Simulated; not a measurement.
**Levels of theory for the phonons of LaTaN2O (C2/m)**

Wanted: the same phonon run on LaTaN2O (C2/m) at several levels of theory.

Calculated with an electronic-structure code; DFT PBEsol, scalar-relativistic, plane waves, PAW, in the first sound run; inputs show where later runs differ.

This is a report of a sequence of runs, with most program output left out.

**1. The starting structure**

Symmetry: C2/m, No. 12, monoclinic system. Conventional cell: a = 7.967 Å, b = 8.071 Å, c = 5.735 Å, α = 90.00°, β = 133.64°, γ = 90.00°. La has 7 N at 2.47 to 3.17 Å and 4 O at 2.60 to 3.24 Å nearest. Nearest to Ta lie 2 O at 2.05 Å and 4 N at 2.08 Å. Nearest to N lie 2 Ta at 2.08 Å and 4 La at 2.71 to 2.97 Å. Nearest to N lie 2 Ta at 2.08 Å and 3 La at 2.47 to 3.17 Å. Nearest to O lie 2 Ta at 2.05 Å and 4 La at 2.60 to 3.24 Å. Farther neighbours and most contacts between anions are not listed.

As a file:

```xyz
10
Lattice="3.9835 -4.0354 0.0000 3.9835 4.0354 0.0000 -3.9577 0.0000 4.1501" Properties=species:S:1:pos:R:3 pbc="T T T"
La   -0.0179    0.0000    2.1037
La    4.0271    0.0000    2.0464
Ta    1.9917    2.0177    0.0000
Ta    1.9917   -2.0177    0.0000
N     2.0046    2.1694    2.0750
N     2.4690    0.0000    0.1306
N     2.0046   -2.1694    2.0750
N     1.5402    0.0000    4.0194
O     3.9835   -2.5092    0.0000
O     3.9835    2.5092    0.0000
```

**2. Relaxation**

Harmonic phonons are second derivatives at a point where the forces vanish, and they are wanted at zero stress, so atoms and cell are relaxed first.

input.yaml

```yaml
crystal:
  lattice:
    - [3.983451, -4.035399, 0.0]
    - [3.983451, 4.035399, 0.0]
    - [-3.95767, 0.0, 4.150066]
  atoms:
    - { symbol: La, position: [0.249566, 0.249566, 0.506906] }
    - { symbol: La, position: [0.750434, 0.750434, 0.493094] }
    - { symbol: Ta, position: [0.0, 0.5, 0.0] }
    - { symbol: Ta, position: [0.5, 0.0, 0.0] }
    - { symbol: "N", position: [0.2312, 0.7688, 0.5] }
    - { symbol: "N", position: [0.325549, 0.325549, 0.031479] }
    - { symbol: "N", position: [0.7688, 0.2312, 0.5] }
    - { symbol: "N", position: [0.674451, 0.674451, 0.968521] }
    - { symbol: O, position: [0.810894, 0.189106, 0.0] }
    - { symbol: O, position: [0.189106, 0.810894, 0.0] }
kpoints:
  mp_grid: { grid: [6, 6, 6] }
hamiltonian:
  xc: pbesol
scf:
  occupations: { method: gaussian, width: 0.02 }
output:
  forces: true
  stress: true
  eigenvalues: true
relax:
  adjacent_minimum: "off"
  f_tol: 0.005
  max_steps: 80
  cell: { stress_tol: 0.05 }
```

Started as:

```sh
$ dft run input.yaml --threads 16 --pin off --max-ram 61440MiB --backend cuda --events-out ev --progress --plain --runs-dir out
```

The job ended after 8.1 s (1 × NVIDIA GB200 with 16 threads of Arm Neoverse V2, shared host; peak memory 1.1 GiB).

Relaxation path:

| step | energy less that of the first step (eV) | largest force component (eV/Å) | pressure (GPa) | volume (Å³) |
| --- | --- | --- | --- | --- |
| 1 | 0.0000 | 0.0898 | -6.84 | 133.42 |
| 2 | -0.0539 | 0.1089 | 6.04 | 126.00 |
| 3 | -0.1092 | 0.1176 | -0.18 | 129.35 |
| 4 | -0.1246 | 0.0463 | 0.06 | 129.17 |
| 5 | -0.1270 | 0.0116 | -0.02 | 129.16 |
| 6 | -0.1270 | 0.0022 | 0.00 | 129.16 |
| 7* | -0.1161 | 0.0024 | -0.15 | 129.16 |
| 8 | -0.1164 | 0.0006 | 0.00 | 129.07 |
| 9* | -0.1161 | 0.0006 | 0.00 | 129.07 |

Relaxation steps marked * repeat the geometry before them on a plane-wave basis chosen anew for their cell, so energy and pressure can jump there.

The run keeps the 4 symmetry operations that it works with, so distortions that break them were not tested.

| cell as run | before | after | change |
| --- | --- | --- | --- |
| a (Å) | 5.670 | 5.595 | -1.3 % |
| b (Å) | 5.670 | 5.595 | -1.3 % |
| c (Å) | 5.735 | 5.693 | -0.7 % |
| α (°) | 119.00 | 118.94 | -0.1 % |
| β (°) | 119.00 | 118.94 | -0.1 % |
| γ (°) | 90.74 | 90.87 | +0.1 % |
| volume (Å³/atom) | 13.34 | 12.91 | -3.3 % |

The atoms that moved most (Å, as changes of fractional coordinates times the final cell):

| atom | dx | dy | dz | length |
| --- | --- | --- | --- | --- |
| N7 | 0.000 | 0.150 | 0.000 | 0.150 |
| N5 | 0.000 | -0.150 | 0.000 | 0.150 |
| N8 | -0.030 | 0.000 | 0.130 | 0.133 |
| N6 | 0.030 | 0.000 | -0.130 | 0.133 |
| La1 | 0.031 | 0.000 | 0.002 | 0.031 |
| La2 | -0.031 | 0.000 | -0.002 | 0.031 |
| O10 | 0.000 | 0.028 | 0.000 | 0.028 |
| O9 | 0.000 | -0.028 | 0.000 | 0.028 |

The relaxed structure:

```xyz
10
Lattice="3.9261 -3.9865 -0.0121 3.9261 3.9865 -0.0121 -3.9133 0.0000 4.1354" Properties=species:S:1:pos:R:3 pbc="T T T"
La    0.0065    0.0000    2.0922
La    3.9324    0.0000    2.0190
Ta    1.9630    1.9932   -0.0061
Ta    1.9630   -1.9932   -0.0061
N     1.9694    1.9933    2.0556
N     2.4626    0.0000   -0.0075
N     1.9694   -1.9933    2.0556
N     1.4763    0.0000    4.1187
O     3.9261   -2.5065   -0.0121
O     3.9261    2.5065   -0.0121
```

This step gave:

| Property | Result |
| --- | --- |
| pressure | -0.003230 GPa |
| gap on the k-mesh | 0.6072 eV |
| volume per atom | 12.91 Å³ |
| direct gap on mesh | 0.7853 eV |

In this step the volume went from 13.34 to 12.91 Å³/atom.

**3. Relaxing to small forces for the phonons**

Phonons need a cell at rest on their own settings, so the relaxation is repeated with tight tolerances on forces and stress on the k mesh and occupations of the first response run.

input.yaml

```yaml
crystal:
  lattice:
    - [3.9260576701, -3.9864958805, -0.0121302903]
    - [3.9260576701, 3.9864958805, -0.0121302903]
    - [-3.9132857827, 0.0, 4.1354022328]
  atoms:
    - { symbol: La, position: [0.2537040005, 0.2537040005, 0.5074099258] }
    - { symbol: La, position: [0.7462959995, 0.7462959995, 0.4925900742] }
    - { symbol: Ta, position: [0.0, 0.5, 0.0] }
    - { symbol: Ta, position: [0.5, 0.0, 0.0] }
    - { symbol: "N", position: [0.2499904927, 0.7500095073, 0.5] }
    - { symbol: "N", position: [0.3136250126, 0.3136250126, 1.45512e-05] }
    - { symbol: "N", position: [0.7500095073, 0.2499904927, 0.5] }
    - { symbol: "N", position: [0.6863749874, 0.6863749874, 0.9999854488] }
    - { symbol: O, position: [0.8143758549, 0.1856241451, 0.0] }
    - { symbol: O, position: [0.1856241451, 0.8143758549, 0.0] }
kpoints:
  mp_grid: { grid: [8, 8, 8] }
hamiltonian:
  xc: pbesol
scf:
  occupations: { method: fixed }
output:
  forces: true
  stress: true
  eigenvalues: true
relax:
  adjacent_minimum: "off"
  f_tol: 0.001
  max_steps: 60
  cell: { stress_tol: 0.01 }
```

It took 6.2 s on 1 × NVIDIA GB200 with 16 threads; peak memory 1.1 GiB.

Little changed from the start: no atom moved by 0.005 Å and no cell edge by 0.1 %.

Numbers from this step:

```yaml
pressure: 3.44e-4 GPa
gap_on_the_k_mesh: 0.6082 eV
direct_gap_on_mesh: 0.7861 eV
```

The largest force component left is 0.44 meV/Å and the pressure is 0.000 GPa, within the tolerances set. The cell now holds 12.91 Å³/atom. Within 0.01 Å the structure now has space group Fmmm, not the C2/m of the start.

**4. Phonons at this level, level PBEsol, PAW**

Phonons at the base level, against which the other rungs are read.

input.yaml

```yaml
crystal:
  lattice:
    - [3.9259725856, -3.9865059184, -0.0121416359]
    - [3.9259725856, 3.9865059184, -0.0121416359]
    - [-3.9132129381, 0.0, 4.1353981876]
  atoms:
    - { symbol: La, position: [0.2537042382, 0.2537042382, 0.5074087257] }
    - { symbol: La, position: [0.7462957618, 0.7462957618, 0.4925912743] }
    - { symbol: Ta, position: [0.0, 0.5, 0.0] }
    - { symbol: Ta, position: [0.5, 0.0, 0.0] }
    - { symbol: "N", position: [0.2499914136, 0.7500085864, 0.5] }
    - { symbol: "N", position: [0.3135996998, 0.3135996998, 1.0737e-05] }
    - { symbol: "N", position: [0.7500085864, 0.2499914136, 0.5] }
    - { symbol: "N", position: [0.6864003002, 0.6864003002, 0.999989263] }
    - { symbol: O, position: [0.8143576731, 0.1856423269, 0.0] }
    - { symbol: O, position: [0.1856423269, 0.8143576731, 0.0] }
kpoints:
  mp_grid: { grid: [8, 8, 8] }
hamiltonian:
  xc: pbesol
scf:
  occupations: { method: fixed }
output:
  eigenvalues: true
phonons:
  method: dfpt
  dielectric: true
  rigid_motions: translations
  raman: true
```

Elapsed: 86 s, on 1 × NVIDIA GB200 with 16 threads; peak memory 10 GiB.

This step gave:

| Property | Result |
| --- | --- |
| sum-rule residual before enforcement | 6.58e-5 eV/Å² |
| miss of the charge sum rule | 0.02246 e |
| estimated error of the dielectric tensor | 0.07080 |
| estimated error of the Born charges | 0.05828 e |
| point group | 2/m |
| highest optical mode at the zone centre (no LO-TO term) | 899.6 cm⁻¹ |
| lowest optical zone-centre mode | -190.1 cm⁻¹ |
| mean high-frequency dielectric constant | 12.12 |
| largest Born charge (third of the trace) | 9.577 e |
| top of the zone-centre spectrum with the field | 899.6 cm⁻¹ |

Without the LO-TO term. Patterns of degenerate modes are one choice out of their space. Modes at Γ, with each element's share of the kinetic energy (negative means imaginary):

| mode | frequency (cm⁻¹) | symmetry | La % | Ta % | N % | O % |
| --- | --- | --- | --- | --- | --- | --- |
| 1 | -190.1 | Au | 0 | 21 | 71 | 9 |
| 2 | -83.2 | Bu | 20 | 3 | 66 | 10 |
| 3 | -64.3 | Bu | 11 | 40 | 33 | 15 |
| 4 | -43.0 | Bg | 22 | 0 | 45 | 33 |
| 5 | 0.0 | acoustic | 38 | 50 | 8 | 4 |
| 6 | 0.0 | acoustic | 38 | 50 | 8 | 4 |
| 7 | 0.0 | acoustic | 38 | 50 | 8 | 4 |
| 8 | 87.5 | Ag | 55 | 0 | 45 | 0 |
| 9 | 130.8 | Au | 61 | 32 | 6 | 1 |
| 10 | 135.5 | Bu | 35 | 59 | 5 | 0 |
| 11 | 142.2 | Ag | 100 | 0 | 0 | 0 |
| 12 | 148.6 | Bg | 77 | 0 | 9 | 13 |
| 13 | 155.7 | Ag | 45 | 0 | 55 | 0 |
| 14 | 180.1 | Bu | 50 | 10 | 20 | 20 |
| 15 | 222.5 | Bu | 6 | 63 | 31 | 0 |
| 16 | 224.6 | Au | 1 | 86 | 8 | 6 |
| 17 | 226.6 | Au | 0 | 100 | 0 | 0 |
| 18 | 268.3 | Bu | 0 | 25 | 70 | 5 |
| 19 | 274.2 | Au | 0 | 12 | 19 | 69 |
| 20 | 322.9 | Ag | 0 | 0 | 23 | 77 |
| 21 | 337.3 | Bu | 0 | 0 | 47 | 52 |
| 22 | 429.8 | Bg | 1 | 0 | 46 | 54 |
| 23 | 467.4 | Ag | 0 | 0 | 77 | 23 |
| 24 | 487.8 | Ag | 0 | 0 | 100 | 0 |
| 25 | 553.9 | Au | 0 | 0 | 89 | 11 |
| 26 | 571.0 | Bu | 0 | 1 | 20 | 80 |
| 27 | 596.1 | Bu | 0 | 0 | 92 | 8 |
| 28 | 602.1 | Bg | 0 | 0 | 85 | 15 |
| 29 | 623.9 | Bg | 0 | 0 | 32 | 68 |
| 30 | 899.6 | Bg | 0 | 0 | 83 | 17 |

Displacements in mode 1 (-190.1 cm⁻¹), the largest set to 1:
```
La1  0.00  0.00  0.00
La2  0.00  0.00  0.00
Ta3  0.08 -0.16  0.00
Ta4 -0.08 -0.16  0.00
N5   0.00  1.00  0.00
N6   0.00  0.70  0.00
N7   0.00  1.00  0.00
N8   0.00  0.70  0.00
O9   0.00  0.40  0.00
O10  0.00  0.40  0.00
```

Displacements in mode 12 (148.6 cm⁻¹), the largest set to 1:
```
La1  0.00  0.81  0.00
La2  0.00 -0.81  0.00
Ta3  0.00  0.00  0.00
Ta4  0.00  0.00  0.00
N5   0.89  0.00  0.00
N6   0.00  0.00  0.00
N7  -0.89  0.00  0.00
N8   0.00  0.00  0.00
O9   0.00  0.00  1.00
O10  0.00  0.00 -1.00
```

Optical modes at the zone centre, without and with the macroscopic field of the longitudinal modes; each column is sorted by frequency, so a row need not hold one and the same mode. Modes with and without the field, by row:

| rank among optical modes | no field (cm⁻¹) | q along (1, 0, 0) (cm⁻¹) | q along (0, 1, 0) (cm⁻¹) | q along (0, 0, 1) (cm⁻¹) |
| --- | --- | --- | --- | --- |
| 1 | -190.1 | -190.1 | -83.2 | -190.1 |
| 2 | -83.2 | -64.3 | -64.3 | -83.2 |
| 3 | -64.3 | -43 | -43 | -43 |
| 4 | -43 | 87.5 | 87.5 | 87.5 |
| 5 | 87.5 | 124.2 | 125.5 | 130.8 |
| 6 | 130.8 | 130.8 | 135.5 | 135.5 |
| 7 | 135.5 | 142.2 | 142.2 | 138.4 |
| 8 | 142.2 | 148.6 | 148.6 | 142.2 |
| 9 | 148.6 | 155.7 | 155.7 | 148.6 |
| 10 | 155.7 | 180.1 | 180.1 | 155.7 |
| 11 | 180.1 | 213.8 | 221 | 222.5 |
| 12 | 222.5 | 223.7 | 222.5 | 224.6 |
| 13 | 224.6 | 224.6 | 226.6 | 226.6 |
| 14 | 226.6 | 226.6 | 266.1 | 268.3 |
| 15 | 268.3 | 274.2 | 268.3 | 274.2 |
| 16 | 274.2 | 322.9 | 322.9 | 322.9 |
| 17 | 322.9 | 337.3 | 337.3 | 330.2 |
| 18 | 337.3 | 429.8 | 422.4 | 429.8 |
| 19 | 429.8 | 452.5 | 429.8 | 467.4 |
| 20 | 467.4 | 467.4 | 467.4 | 477.4 |
| 21 | 487.8 | 487.8 | 487.8 | 487.8 |
| 22 | 553.9 | 553.9 | 571 | 553.9 |
| 23 | 571 | 596.1 | 596.1 | 571 |
| 24 | 596.1 | 602.1 | 602.1 | 602.1 |
| 25 | 602.1 | 623.9 | 623.9 | 623.9 |
| 26 | 623.9 | 671 | 710.1 | 731 |
| 27 | 899.6 | 899.6 | 899.6 | 899.6 |

High-frequency dielectric tensor:

```
 8.44  0.00  0.01
 0.00 14.28  0.00
 0.01  0.00 13.65
```

Born charge (rows field, columns displacement) (e), principal values of the symmetric part by kind of site:

| atom | atoms with these values | low | middle | high | mean |
| --- | --- | --- | --- | --- | --- |
| La1 | 2 | 3.77 | 4.37 | 4.56 | 4.23 |
| Ta3 | 2 | 6.54 | 10.74 | 11.45 | 9.58 |
| N5 | 2 | -7.87 | -4.19 | -3.00 | -5.02 |
| N6 | 2 | -8.46 | -4.20 | -2.85 | -5.17 |
| O9 | 2 | -5.34 | -3.04 | -2.47 | -3.62 |

In full for N6:

```
-2.85  0.00  0.00
 0.00 -8.46  0.00
 0.00  0.00 -4.20
```

Transverse modes; imaginary modes are left out. Lines of the infrared spectrum (strongest = 100):

| position (cm⁻¹) | label | relative intensity |
| --- | --- | --- |
| 88 | Ag | 0.0 |
| 131 | Au | 6.0 |
| 136 | Bu | 9.4 |
| 142 | Ag | 0.0 |
| 149 | Bg | 0.0 |
| 156 | Ag | 0.0 |
| 180 | Bu | 100 |
| 222 | Bu | 0.2 |
| 225 | Au | 3.6 |
| 227 | Au | 0.0 |
| 268 | Bu | 40 |
| 274 | Au | 8.3 |
| 323 | Ag | 0.0 |
| 337 | Bu | 8.9 |
| 430 | Bg | 0.0 |
| 467 | Ag | 0.0 |
| 488 | Ag | 0.0 |
| 554 | Au | 77 |
| 571 | Bu | 30 |
| 596 | Bu | 65 |
| 602 | Bg | 0.0 |
| 624 | Bg | 0.0 |
| 900 | Bg | 0.0 |

Activity x (w_L - w)^4 (n + 1)/w, 532 nm, 300 K; imaginary modes are left out; the tensors are static ones, while 532 nm light lies above the computed direct gap, where resonance would change the heights; modes without the macroscopic field alone. Raman lines, with heights relative to the strongest:

| position (cm⁻¹) | label | relative intensity |
| --- | --- | --- |
| 88 | Ag | 14 |
| 131 | Au | 0.0 |
| 136 | Bu | 0.0 |
| 142 | Ag | 100 |
| 149 | Bg | 14 |
| 156 | Ag | 5.3 |
| 180 | Bu | 0.0 |
| 222 | Bu | 0.0 |
| 225 | Au | 0.0 |
| 227 | Au | 0.0 |
| 268 | Bu | 0.0 |
| 274 | Au | 0.0 |
| 323 | Ag | 77 |
| 337 | Bu | 0.0 |
| 430 | Bg | 19 |
| 467 | Ag | 18 |
| 488 | Ag | 0.4 |
| 554 | Au | 0.0 |
| 571 | Bu | 0.0 |
| 596 | Bu | 0.0 |
| 602 | Bg | 27 |
| 624 | Bg | 24 |
| 900 | Bg | 0.0 |

Acoustic zeros apart, the lowest mode solved is imaginary, 190.1i cm⁻¹, so the energy falls along it.

The log warns of the k mesh: “the force constants stand on the 8×8×8 k-mesh, whose period is 12.43 times the interband length at k = (-0.5000, -0.5000, -0.5000), direct gap 0.833 eV, under 14: take them and everything formed from them as unconverged”.

**5. Relaxation at the next level**

LDA is the simplest rung. It overbinds, so a smaller cell is to be expected. The cell is relaxed at this level first, starting from the base cell; the level goes from PBEsol, PAW to LDA, PAW.

This step: DFT LDA, scalar-relativistic, plane waves, PAW.

input.yaml, as its differences from that of step 4:

```diff
@@ -19,3 +19,3 @@
 hamiltonian:
-  xc: pbesol
+  xc: lda
 scf:
@@ -23,7 +23,9 @@
 output:
+  forces: true
+  stress: true
   eigenvalues: true
-phonons:
-  method: dfpt
-  dielectric: true
-  rigid_motions: translations
-  raman: true
+relax:
+  adjacent_minimum: "off"
+  f_tol: 0.001
+  max_steps: 60
+  cell: { stress_tol: 0.01 }
```

Elapsed: 12 s, on 1 × NVIDIA GB200 with 16 threads; peak memory 1.2 GiB; 47 s of CPU time.

Relaxation path:

| step | energy less that of the first step (eV) | largest force component (eV/Å) | pressure (GPa) | volume (Å³) |
| --- | --- | --- | --- | --- |
| 1 | 0.0000 | 0.0330 | -4.71 | 129.07 |
| 2 | -0.0300 | 0.0815 | 3.83 | 124.56 |
| 3 | -0.0469 | 0.0294 | -0.14 | 126.59 |
| 4 | -0.0471 | 0.0296 | 0.02 | 126.54 |
| 5 | -0.0474 | 0.0012 | 0.01 | 126.53 |
| 6 | -0.0473 | 0.0002 | 0.00 | 126.54 |
| 7* | -0.0386 | 0.0003 | -0.12 | 126.54 |
| 8 | -0.0388 | 0.0002 | 0.00 | 126.48 |
| 9* | -0.0386 | 0.0003 | 0.00 | 126.48 |

Relaxation steps marked * repeat the geometry before them on a plane-wave basis chosen anew for their cell, so energy and pressure can jump there.

The run keeps the 4 symmetry operations that it works with, so distortions that break them were not tested.

| conventional cell, symmetrised | before | after | change |
| --- | --- | --- | --- |
| a (Å) | 7.852 | 7.793 | -0.8 % |
| b (Å) | 7.973 | 7.917 | -0.7 % |
| c (Å) | 8.247 | 8.200 | -0.6 % |
| volume (Å³/atom) | 12.91 | 12.65 | -2.0 % |

Final coordinates:

```
La Ta N O
1.0
     3.89651   -3.95858   -0.01205
     3.89651    3.95858   -0.01205
    -3.88382    0.00000    4.11181
La Ta N O
2 2 4 2
Direct
  0.25306 0.25306 0.50612
  0.74694 0.74694 0.49388
  0.00000 0.50000 0.00000
  0.50000 0.00000 0.00000
  0.25000 0.75000 0.50000
  0.31423 0.31423 0.00000
  0.75000 0.25000 0.50000
  0.68577 0.68577 0.00000
  0.81515 0.18485 0.00000
  0.18485 0.81515 0.00000
```

Numbers from this step:

* pressure: -0.004420 GPa
* gap on the k-mesh: 0.5454 eV
* volume per atom: 12.65 Å³
* direct gap on mesh: 0.7488 eV

The volume is 12.65 Å³/atom, -2.0 % against the base level.

The cell shrank by 2.0 % in volume. First to last step the energy falls by 0.039 eV, across changes of basis; the largest move, 0.006 Å, is that of O9 and 1 other atom alike.

**6. Phonons at this level, level LDA, PAW**

Phonons at this level's own cell.

input.yaml

```yaml
crystal:
  lattice:
    - [3.8965093482, -3.958584927, -0.0120489721]
    - [3.8965093482, 3.958584927, -0.0120489721]
    - [-3.8838208076, 0.0, 4.1118078694]
  atoms:
    - { symbol: La, position: [0.253064679, 0.253064679, 0.5061240171] }
    - { symbol: La, position: [0.746935321, 0.746935321, 0.4938759829] }
    - { symbol: Ta, position: [0.0, 0.5, 0.0] }
    - { symbol: Ta, position: [0.5, 0.0, 0.0] }
    - { symbol: "N", position: [0.2499952392, 0.7500047608, 0.5] }
    - { symbol: "N", position: [0.3142278737, 0.3142278737, 1.4044e-06] }
    - { symbol: "N", position: [0.7500047608, 0.2499952392, 0.5] }
    - { symbol: "N", position: [0.6857721263, 0.6857721263, 0.9999985956] }
    - { symbol: O, position: [0.8151530383, 0.1848469617, 0.0] }
    - { symbol: O, position: [0.1848469617, 0.8151530383, 0.0] }
kpoints:
  mp_grid: { grid: [8, 8, 8] }
hamiltonian:
  xc: lda
scf:
  occupations: { method: fixed }
output:
  eigenvalues: true
phonons:
  method: dfpt
  dielectric: true
  rigid_motions: translations
```

Run time: 36 s. Hardware: 1 × NVIDIA GB200 with 16 threads; peak memory 10 GiB; 5.3 min of CPU time.

Numbers from this step:

```yaml
sum_rule_residual_before_enforcement: 1.95e-4 eV/Å²
miss_of_the_charge_sum_rule: 0.006472 e
estimated_error_of_the_dielectric_tensor: 0.07191
estimated_error_of_the_born_charges: 0.06577 e
point_group: mmm
highest_optical_mode_at_the_zone_centre_no_lo_to_term: 916.7 cm⁻¹
lowest_optical_zone_centre_mode: -193.6 cm⁻¹
mean_high_frequency_dielectric_constant: 12.34
largest_born_charge_third_of_the_trace: 9.663 e
top_of_the_zone_centre_spectrum_with_the_field: 916.7 cm⁻¹
```

The highest optical mode at the zone centre (no LO-TO term) is 916.7 cm⁻¹, +17.1 cm⁻¹ against the base run, at a volume -2.0 % from the base. Acoustic zeros apart, the lowest mode solved is imaginary, 193.6i cm⁻¹, so the energy falls along it.

The log warns of the k mesh: “the force constants stand on the 8×8×8 k-mesh, whose period is 12.11 times the interband length at k = (-0.5000, -0.5000, -0.5000), direct gap 0.829 eV, under 14: take them and everything formed from them as unconverged”.

**7. Results**

| Quantity | Value |
| --- | --- |
| highest optical mode at the zone centre (no LO-TO term), PBEsol, PAW | 900 cm⁻¹ |
| highest optical mode at the zone centre (no LO-TO term), LDA, PAW | 917 cm⁻¹ |

**Reading.** Across the rungs the highest optical mode at the zone centre (no LO-TO term) spans 900 cm⁻¹ (PBEsol, PAW) to 917 cm⁻¹ (LDA, PAW), a spread of 1.9 % of the base value, while the cell spans 12.65 (LDA, PAW) to 12.91 Å³/atom (PBEsol, PAW). The structure has imaginary modes at every level. The lowest optical mode at Γ spans -194 cm⁻¹ (LDA, PAW) to -190 cm⁻¹ (PBEsol, PAW) (negative means imaginary). With the field response the log warns that the k mesh is coarse for the force constants too, so the frequencies may not be converged. The relaxed cell left the space group of the starting entry, even within 0.1 Å, so it may not be the phase that the entry, or a measurement on it, describes. Spin-orbit coupling is left out, which can matter for the heavy elements here. These are harmonic frequencies at zero temperature: anharmonic shifts, linewidths and thermal expansion are left out.

[Logs are printed without paths, hosts, clocks, repeated set-up lines and the standing remarks that a program may print on its own settings, such as how far it seeks lower states.]

[Hosts, paths, dates, database ids (printed as entryN), source tags and the programs' standing remarks are cut or masked in the printed files.]
